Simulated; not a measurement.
# Al2Au: convergence and level of theory in optics

Aim: to see which settings the spectrum of Al2Au depends on, and what each costs.

Calculated with an electronic-structure code; DFT, PBE, plane-wave PAW, default files, scalar-relativistic, independent-particle optical response without local fields.

### Step 1. Starting point

Symmetry: Fm-3m, No. 225, cubic system. The conventional cell has a = 6.000 Å, b = 6.000 Å, c = 6.000 Å, α = 90.00°, β = 90.00°, γ = 90.00°. Au has 8 Al at 2.60 Å nearest. Nearest to Al lie 4 Au at 2.60 Å. Farther neighbours are not listed.

Coordinates:

```cif
data_structure
_symmetry_space_group_name_H-M 'Fm-3m'
_symmetry_Int_Tables_number 225
_cell_length_a 6.0000
_cell_length_b 6.0000
_cell_length_c 6.0000
_cell_angle_alpha 90.000
_cell_angle_beta 90.000
_cell_angle_gamma 90.000
_cell_volume 216.00
loop_
_atom_site_label
_atom_site_type_symbol
_atom_site_symmetry_multiplicity
_atom_site_Wyckoff_symbol
_atom_site_fract_x
_atom_site_fract_y
_atom_site_fract_z
_atom_site_occupancy
Au1 Au 4 a 0.00000 0.00000 0.00000 1
Al1 Al 8 c 0.25000 0.25000 0.75000 1
```

### Step 2. Spectrum

The spectrum is a sum over vertical transitions between filled and empty bands at the fixed density, so many empty bands are needed.

input.yaml reads:

```yaml
crystal:
  lattice:
    - [0.0, 3.0, 3.0]
    - [3.0, 0.0, 3.0]
    - [3.0, 3.0, 0.0]
  atoms:
    - { symbol: Au, position: [0.0, 0.0, 0.0] }
    - { symbol: Al, position: [0.75, 0.75, 0.75] }
    - { symbol: Al, position: [0.25, 0.25, 0.25] }
kpoints:
  mp_grid: { grid: [9, 9, 9] }
scf:
  occupations: { method: fermi_dirac, width: 0.05 }
hamiltonian:
  xc: pbe
  pseudopotentials: { kind: paw }
output:
  optics:
    e_range: [0, 20]
    de: 0.05
    sigma: 0.1
    drude_damping: 0.05
    nscf_kmesh: { grid: [10, 10, 10] }
    bands: { spectra_wanted_up_to: 20 }
```

Launch:

```console
> dft run input.yaml --threads 4 --pin off --max-ram 8192MiB --backend cpu --events-out ev --progress --plain --runs-dir out
```

Numbers of over 12 decimals in the logs are rounded to 6 here.

Output:

```text
[...]
Crystal: 3 atoms, lattice volume = 54.000 Å³
Basis set: ecut = 420 eV, 1067 PW (Γ)
Bands: 17, of which v1, the nominal top of the filled ones, is band 13 counted from 1 (12 counted from 0)
[...]
Space group: Fm-3m (ITA 225), of the structure as read, at distance tolerance 3.8e-5 Å
k-points: 35 of 729
[...]
SCF 1 converged in 9 iterations: F = -14225.619153 eV  dr2 = 5.53e-13
[...]
SCF converged after 9 iterations
Free energy (F): -14225.619153 eV
[...]
Fermi energy:    11.285161 eV
[...]
(head of the table of spectra)
# intraband_term = drude
# n_periodic_directions = 3
# eps1_interband_at_0(xx yy zz xy xz yz) = 112.992971 112.992971 112.992971 -0.000000 -0.000000 0.000000
# eps1_interband_at_0_completed(xx yy zz) = 113.056235 113.056235 113.056235
# k_sum = mesh_cells
# eps2_relative_error = 0.0015
# drude_weight_relative_error = 0.0054
# eps1_interband_at_0_relative_error = 0.0037
# f_sum_interband_n_eff(xx yy zz) = 15.657576 15.657576 15.657576
# f_sum_interband_n_eff_momentum_only(xx yy zz) = 11.091573 11.091573 11.091573
# fermi_ev = 11.288493
# fermi_mp_grid = 10 10 10
# fermi_mp_shift = 0 0 0
# occupation_method = fermi_dirac
# smearing_width_ev = 5e-2
# drude_damping_ev = 5e-2
# drude_plasma_energy_squared_ev2(xx yy zz xy xz yz) = 58.285195 58.285195 58.285195 -0.000000 -0.000000 0.000000
# drude_plasma_energy_ev(xx yy zz) = 7.634474 7.634474 7.634474
# f_sum_intraband_n_eff(xx yy zz) = 2.282640 2.282640 2.282640
# f_sum_n_eff(xx yy zz) = 17.940216 17.940216 17.940216 of n_electrons = 25.000000
```

Run time: 16 s. Hardware: 4 threads of Intel Xeon Platinum 8488C (Sapphire Rapids), shared host; peak memory 1.1 GiB.

This step gave:

* main peak of the optical conductivity above 1 eV, first axis: 3.375 eV
* Drude plasma energy, first axis: 7.634 eV
* bands summed: 44
* spectra valid up to: 30.50 eV
* program's estimate of the k-sum error in Im epsilon: 0.15 %
* electrons in the f-sum: 17.94

The Im ε, any direction has structure finer than the step of the table below, so its rows give means over 1 eV, whole bins alone (the curve runs from 0.3 to 20 eV). Peaks (eV: height): 2.8: 24.0.

The Im ε, any direction by photon energy; means over each step:

photon energy (eV), Im ε, any direction and a bar:
```
        1         13 ##################
        2          4 #####
        3         21 ##############################
        4         11 ###############
        5          6 ########
        6          4 #####
        7          2 ###
        8          2 ##
        9          3 ###
       10          2 ##
       11          2 ##
       12          2 #
       13          1 #
       14          1 #
       15          1 
       16          1 
       17          1 
       18          1 
       19          1
```

### Step 3. Functional LDA

Another local or semilocal functional on the same cell shows how much of the result is the choice of functional.

This step: DFT, LDA, plane-wave PAW, default files, scalar-relativistic, independent-particle optical response without local fields.

input.yaml, as its differences from that of step 2:

```diff
@@ -14,3 +14,3 @@
 hamiltonian:
-  xc: pbe
+  xc: lda
   pseudopotentials: { kind: paw }
```

Output:

```text
[...]
Crystal: 3 atoms, lattice volume = 54.000 Å³
Basis set: ecut = 420 eV, 1067 PW (Γ)
Bands: 17, of which v1, the nominal top of the filled ones, is band 13 counted from 1 (12 counted from 0)
[...]
k-points: 35 of 729
[...]
SCF 1 converged in 9 iterations: F = -13892.198505 eV  dr2 = 7.10e-13
[...]
SCF converged after 9 iterations
Free energy (F): -13892.198505 eV
[...]
Fermi energy:    11.020807 eV
[...]
(head of the table of spectra)
# intraband_term = drude
# n_periodic_directions = 3
[...]
# eps1_interband_at_0_completed(xx yy zz) = 118.230532 118.230532 118.230532
# k_sum = mesh_cells
# eps2_relative_error = 0.0015
# drude_weight_relative_error = 0.0060
# eps1_interband_at_0_relative_error = 0.0037
# f_sum_interband_n_eff(xx yy zz) = 15.660590 15.660590 15.660590
# f_sum_interband_n_eff_momentum_only(xx yy zz) = 11.107178 11.107178 11.107178
# fermi_ev = 11.021250
# fermi_mp_grid = 10 10 10
# fermi_mp_shift = 0 0 0
# occupation_method = fermi_dirac
# smearing_width_ev = 5e-2
# drude_damping_ev = 5e-2
[...]
# drude_plasma_energy_ev(xx yy zz) = 7.637711 7.637711 7.637711
# f_sum_intraband_n_eff(xx yy zz) = 2.284576 2.284576 2.284576
# f_sum_n_eff(xx yy zz) = 17.945166 17.945166 17.945166 of n_electrons = 25.000000
```

The job ended after 16 s (4 threads; peak memory 1.1 GiB; 60 s of CPU time).

Numbers from this step:

```
main peak of the optical conductivity above 1 eV, first axis : 3.322 eV
Drude plasma energy, first axis                              : 7.638 eV
spectra valid up to                                          : 30.38 eV
electrons in the f-sum                                       : 17.95
```

The runs together. Table of Im ε by photon energy; read off at these points:

```tsv
photon energy (eV)	base run	functional LDA
0.50	58.3	59.1
1.00	7.16	7.39
1.50	2.71	2.93
2.00	3.52	3.86
2.50	10.2	12.3
2.75	24.0	24.4
2.80	24.0	24.1
3.00	22.4	22.3
3.50	17.7	16.0
4.00	9.76	9.59
4.50	7.60	7.40
5.00	5.50	5.40
5.50	4.52	4.44
6.00	3.76	3.71
6.50	3.19	3.15
7.00	2.26	2.24
7.50	1.76	1.77
8.00	1.93	1.96
8.50	2.43	2.49
9.00	2.75	2.82
9.50	2.82	2.60
10.00	1.69	1.69
10.50	1.70	1.69
11.00	1.84	1.83
11.50	1.77	1.76
12.00	1.55	1.55
12.50	1.53	1.52
13.00	1.21	1.20
13.50	1.04	1.05
14.00	0.986	0.983
14.50	0.992	0.998
15.00	0.920	0.910
15.50	0.732	0.726
16.00	0.728	0.733
16.50	0.642	0.649
17.00	0.635	0.634
17.50	0.677	0.678
18.00	0.683	0.672
18.50	0.705	0.712
19.00	0.605	0.580
19.50	0.526	0.538
20.00	0.616	0.641
```

The conductivity's main peak above 1 eV goes from 3.37 to 3.32 eV and the Drude plasma energy along the first axis hardly moves (7.634 to 7.638 eV), at about the same cost.

### Step 4. Functional r2SCAN

r2SCAN is a meta-GGA; through the kinetic-energy density it tends to open gaps somewhat over a GGA.

This step: DFT, r2SCAN, plane-wave PAW, default files, scalar-relativistic, independent-particle optical response without local fields.

input.yaml, as its differences from that of step 3:

```diff
@@ -14,3 +14,3 @@
 hamiltonian:
-  xc: lda
+  xc: r2scan
   pseudopotentials: { kind: paw }
```

Output:

```text
[...]
Crystal: 3 atoms, lattice volume = 54.000 Å³
Basis set: ecut = 500 eV, 1363 PW (Γ), exchange–correlation on 128×128×128 points (64 copies of the dense FFT grid, shifted against one another)
Bands: 17, of which v1, the nominal top of the filled ones, is band 13 counted from 1 (12 counted from 0)
[...]
k-points: 35 of 729
[...]
SCF 1 converged in 10 iterations: F = -14245.778664 eV  dr2 = 5.56e-13
[...]
SCF converged after 10 iterations
Free energy (F): -14245.778664 eV
[...]
Fermi energy:    11.189536 eV
[...]
(head of the table of spectra)
# intraband_term = drude
# n_periodic_directions = 3
[...]
# eps1_interband_at_0_completed(xx yy zz) = 99.563859 99.563859 99.563859
# k_sum = mesh_cells
# eps2_relative_error = 0.0040
# drude_weight_relative_error = 0.0052
# eps1_interband_at_0_relative_error = 0.0055
# f_sum_interband_n_eff(xx yy zz) = 16.658231 16.658231 16.658231
# f_sum_interband_n_eff_momentum_only(xx yy zz) = 10.672712 10.672712 10.672712
# fermi_ev = 11.199408
# fermi_mp_grid = 10 10 10
# fermi_mp_shift = 0 0 0
# occupation_method = fermi_dirac
# smearing_width_ev = 5e-2
# drude_damping_ev = 5e-2
[...]
# drude_plasma_energy_ev(xx yy zz) = 7.725388 7.725388 7.725388
# f_sum_intraband_n_eff(xx yy zz) = 2.337329 2.337329 2.337329
# f_sum_n_eff(xx yy zz) = 18.995560 18.995560 18.995560 of n_electrons = 25.000000
```

Elapsed: 16 s, on 4 threads; peak memory 1.2 GiB; 59 s of CPU time.

Numbers from this step:

```
main peak of the optical conductivity above 1 eV, first axis : 3.221 eV
Drude plasma energy, first axis                              : 7.725 eV
spectra valid up to                                          : 32.28 eV
program's estimate of the k-sum error in Im epsilon          : 0.4 %
electrons in the f-sum                                       : 19.00
```

The runs together. The Im ε by photon energy; read off at these points:

```tsv
photon energy (eV)	base run	functional r2SCAN
0.50	58.3	62.3
1.00	7.16	7.69
1.50	2.71	2.70
2.00	3.52	1.64
2.50	10.2	3.09
2.80	24.0	5.75
3.00	22.4	14.4
3.20	20.8	21.4
3.50	17.7	19.4
4.00	9.76	14.4
4.50	7.60	9.28
5.00	5.50	6.97
5.50	4.52	5.24
6.00	3.76	4.74
6.50	3.19	3.56
7.00	2.26	3.07
7.50	1.76	2.14
8.00	1.93	1.61
8.50	2.43	1.71
9.00	2.75	2.10
9.50	2.82	2.29
10.00	1.69	2.57
10.50	1.70	1.87
11.00	1.84	1.65
11.50	1.77	1.75
12.00	1.55	1.67
12.50	1.53	1.57
13.00	1.21	1.45
13.50	1.04	1.46
14.00	0.986	1.11
14.50	0.992	1.00
15.00	0.920	0.996
15.50	0.732	0.934
16.00	0.728	0.887
16.50	0.642	0.715
17.00	0.635	0.698
17.50	0.677	0.639
18.00	0.683	0.610
18.50	0.705	0.640
19.00	0.605	0.671
19.50	0.526	0.654
20.00	0.616	0.646
```

The conductivity's main peak above 1 eV goes from 3.37 to 3.22 eV and the Drude plasma energy along the first axis goes from 7.63 to 7.73 eV, at about the same cost.

### Step 5. Spin-orbit coupling

Spin-orbit coupling splits p, d and f bands, most on heavy atoms, and doubles the states to solve for.

This step: DFT, PBE, plane-wave PAW, default files, with spin-orbit coupling, independent-particle optical response without local fields.

input.yaml, as its differences from that of step 4:

```diff
@@ -14,4 +14,7 @@
 hamiltonian:
-  xc: r2scan
-  pseudopotentials: { kind: paw }
+  xc: pbe
+  pseudopotentials: { kind: paw_fr }
+magnetization:
+  noncollinear: true
+  spin_orbit: true
 output:
```

Output:

```text
[...]
Crystal: 3 atoms, lattice volume = 54.000 Å³
Basis set: ecut = 420 eV, 1067 PW (Γ)
Bands: 34, of which v1, the nominal top of the filled ones, is band 25 counted from 1 (24 counted from 0)
[...]
k-points: 35 of 729
[...]
SCF 1 converged in 11 iterations: F = -14263.228929 eV  dr2 = 2.22e-12
[...]
SCF converged after 11 iterations
Magnetization: |M| = 0.0000 μB,  M = (+0.0000, +0.0000, +0.0000) μB
[...]
Free energy (F): -14263.228929 eV
[...]
Fermi energy:    11.300736 eV
[...]
(head of the table of spectra)
# intraband_term = drude
# n_periodic_directions = 3
[...]
# eps1_interband_at_0_completed(xx yy zz) = 40.529714 40.529714 40.529714
# k_sum = mesh_cells
# eps2_relative_error = 0.0077
# drude_weight_relative_error = 0.0047
# eps1_interband_at_0_relative_error = 0.0093
# f_sum_interband_n_eff(xx yy zz) = 15.929955 15.929955 15.929955
# f_sum_interband_n_eff_momentum_only(xx yy zz) = 11.393510 11.393510 11.393510
# fermi_ev = 11.265347
# fermi_mp_grid = 10 10 10
# fermi_mp_shift = 0 0 0
# occupation_method = fermi_dirac
# smearing_width_ev = 5e-2
# drude_damping_ev = 5e-2
[...]
# drude_plasma_energy_ev(xx yy zz) = 6.968668 6.968668 6.968668
# f_sum_intraband_n_eff(xx yy zz) = 1.901860 1.901860 1.901860
# f_sum_n_eff(xx yy zz) = 17.831815 17.831815 17.831815 of n_electrons = 25.000000
```

It took 44 s on 4 threads; peak memory 2.2 GiB.

This step gave:

- main peak of the optical conductivity above 1 eV, first axis: 3.226 eV
- Drude plasma energy, first axis: 6.969 eV
- bands summed: 87
- spectra valid up to: 30.45 eV
- program's estimate of the k-sum error in Im epsilon: 0.77 %
- electrons in the f-sum: 17.83

The Im ε has structure finer than the step of the table below, so its rows give means over 0.5 eV, whole bins alone (the curve runs from 0.3 to 20 eV). Peaks (eV: height): base run 2.80: 24.0; spin-orbit coupling 0.60: 72.6, 3.15: 21.5.

The runs together. Im ε against photon energy; means over each step:

```tsv
photon energy (eV)	base run	spin-orbit coupling
1.0	8.12	24.5
1.5	2.97	5.35
2.0	3.58	4.05
2.5	12.3	10.9
3.0	22.4	21.2
3.5	16.7	17.2
4.0	9.91	10.8
4.5	7.71	8.05
5.0	5.53	5.99
5.5	4.57	4.82
6.0	3.82	3.84
6.5	3.13	3.13
7.0	2.29	2.43
7.5	1.81	2.31
8.0	1.95	2.46
8.5	2.40	2.64
9.0	2.70	2.32
9.5	2.65	2.11
10.0	1.75	2.26
10.5	1.74	1.72
11.0	1.82	1.79
11.5	1.74	1.64
12.0	1.55	1.54
12.5	1.50	1.41
13.0	1.23	1.28
13.5	1.05	1.11
14.0	0.993	1.05
14.5	0.989	0.961
15.0	0.898	0.785
15.5	0.740	0.753
16.0	0.725	0.732
16.5	0.656	0.722
17.0	0.634	0.681
17.5	0.668	0.668
18.0	0.670	0.679
18.5	0.680	0.634
19.0	0.597	0.576
19.5	0.524	0.563
```

The conductivity's main peak above 1 eV goes from 3.37 to 3.23 eV and the Drude plasma energy along the first axis goes from 7.63 to 6.97 eV, at 2.8 times the base run's time.

### Step 6. Runs side by side

Times are for 4 threads of Intel Xeon Platinum 8488C (Sapphire Rapids), shared host. The series side by side:

```tsv
no.	run	Drude plasma energy, first axis (eV)	main peak of the optical conductivity above 1 eV, first axis (eV)	time	memory (GiB)
1	spectrum	7.634	3.375	16 s	1.1
2	functional LDA	7.638	3.322	16 s	1.1
3	functional r2SCAN	7.725	3.221	16 s	1.2
4	spin-orbit coupling	6.969	3.226	44 s	2.2
```

### Step 7. Outcome

```json
{
 "main peak of the optical conductivity above 1 eV, first axis": "3.37 eV",
 "Drude plasma energy, first axis": "7.63 eV"
}
```

The Drude plasma energy along the first axis moves most in “spin-orbit coupling” (-9 %) and “functional r2SCAN” (+1 %). It changes by under 1 % in “functional LDA”. Along x the bare Drude plasma energy is 7.6 eV; Re ε first rises through zero at 2.03 eV, far lower, because interband transitions screen the carriers. Im ε is 3.6 there, so the loss peak at that energy is weak. Across the runs of step 6 the Drude plasma energy, first axis runs from 6.97 eV (spin-orbit coupling) to 7.73 eV (functional r2SCAN), while the wall time spans a factor of 2.8. In the base run ε includes the program's bounded estimate of what the bands above those summed add. The carriers' damping of 0.05 eV is typed, not computed; at 0.8 eV the carriers give 42 % of Im ε along the first axis; the rest comes from the sum over bands, which at low energy also holds close bands and the noise of the mesh. Spin-orbit coupling is left out of the base run although heavy atoms are present. The Fermi-Dirac width of 0.05 eV acts as an electron temperature of 580 K in the carriers' term.

[Logs are printed without paths, hosts, clocks, repeated set-up lines and the standing remarks that a program may print on its own settings, such as how far it seeks lower states.]

[Hosts, paths, dates, database ids (printed as entryN), source tags and the programs' standing remarks are cut or masked in the printed files.]
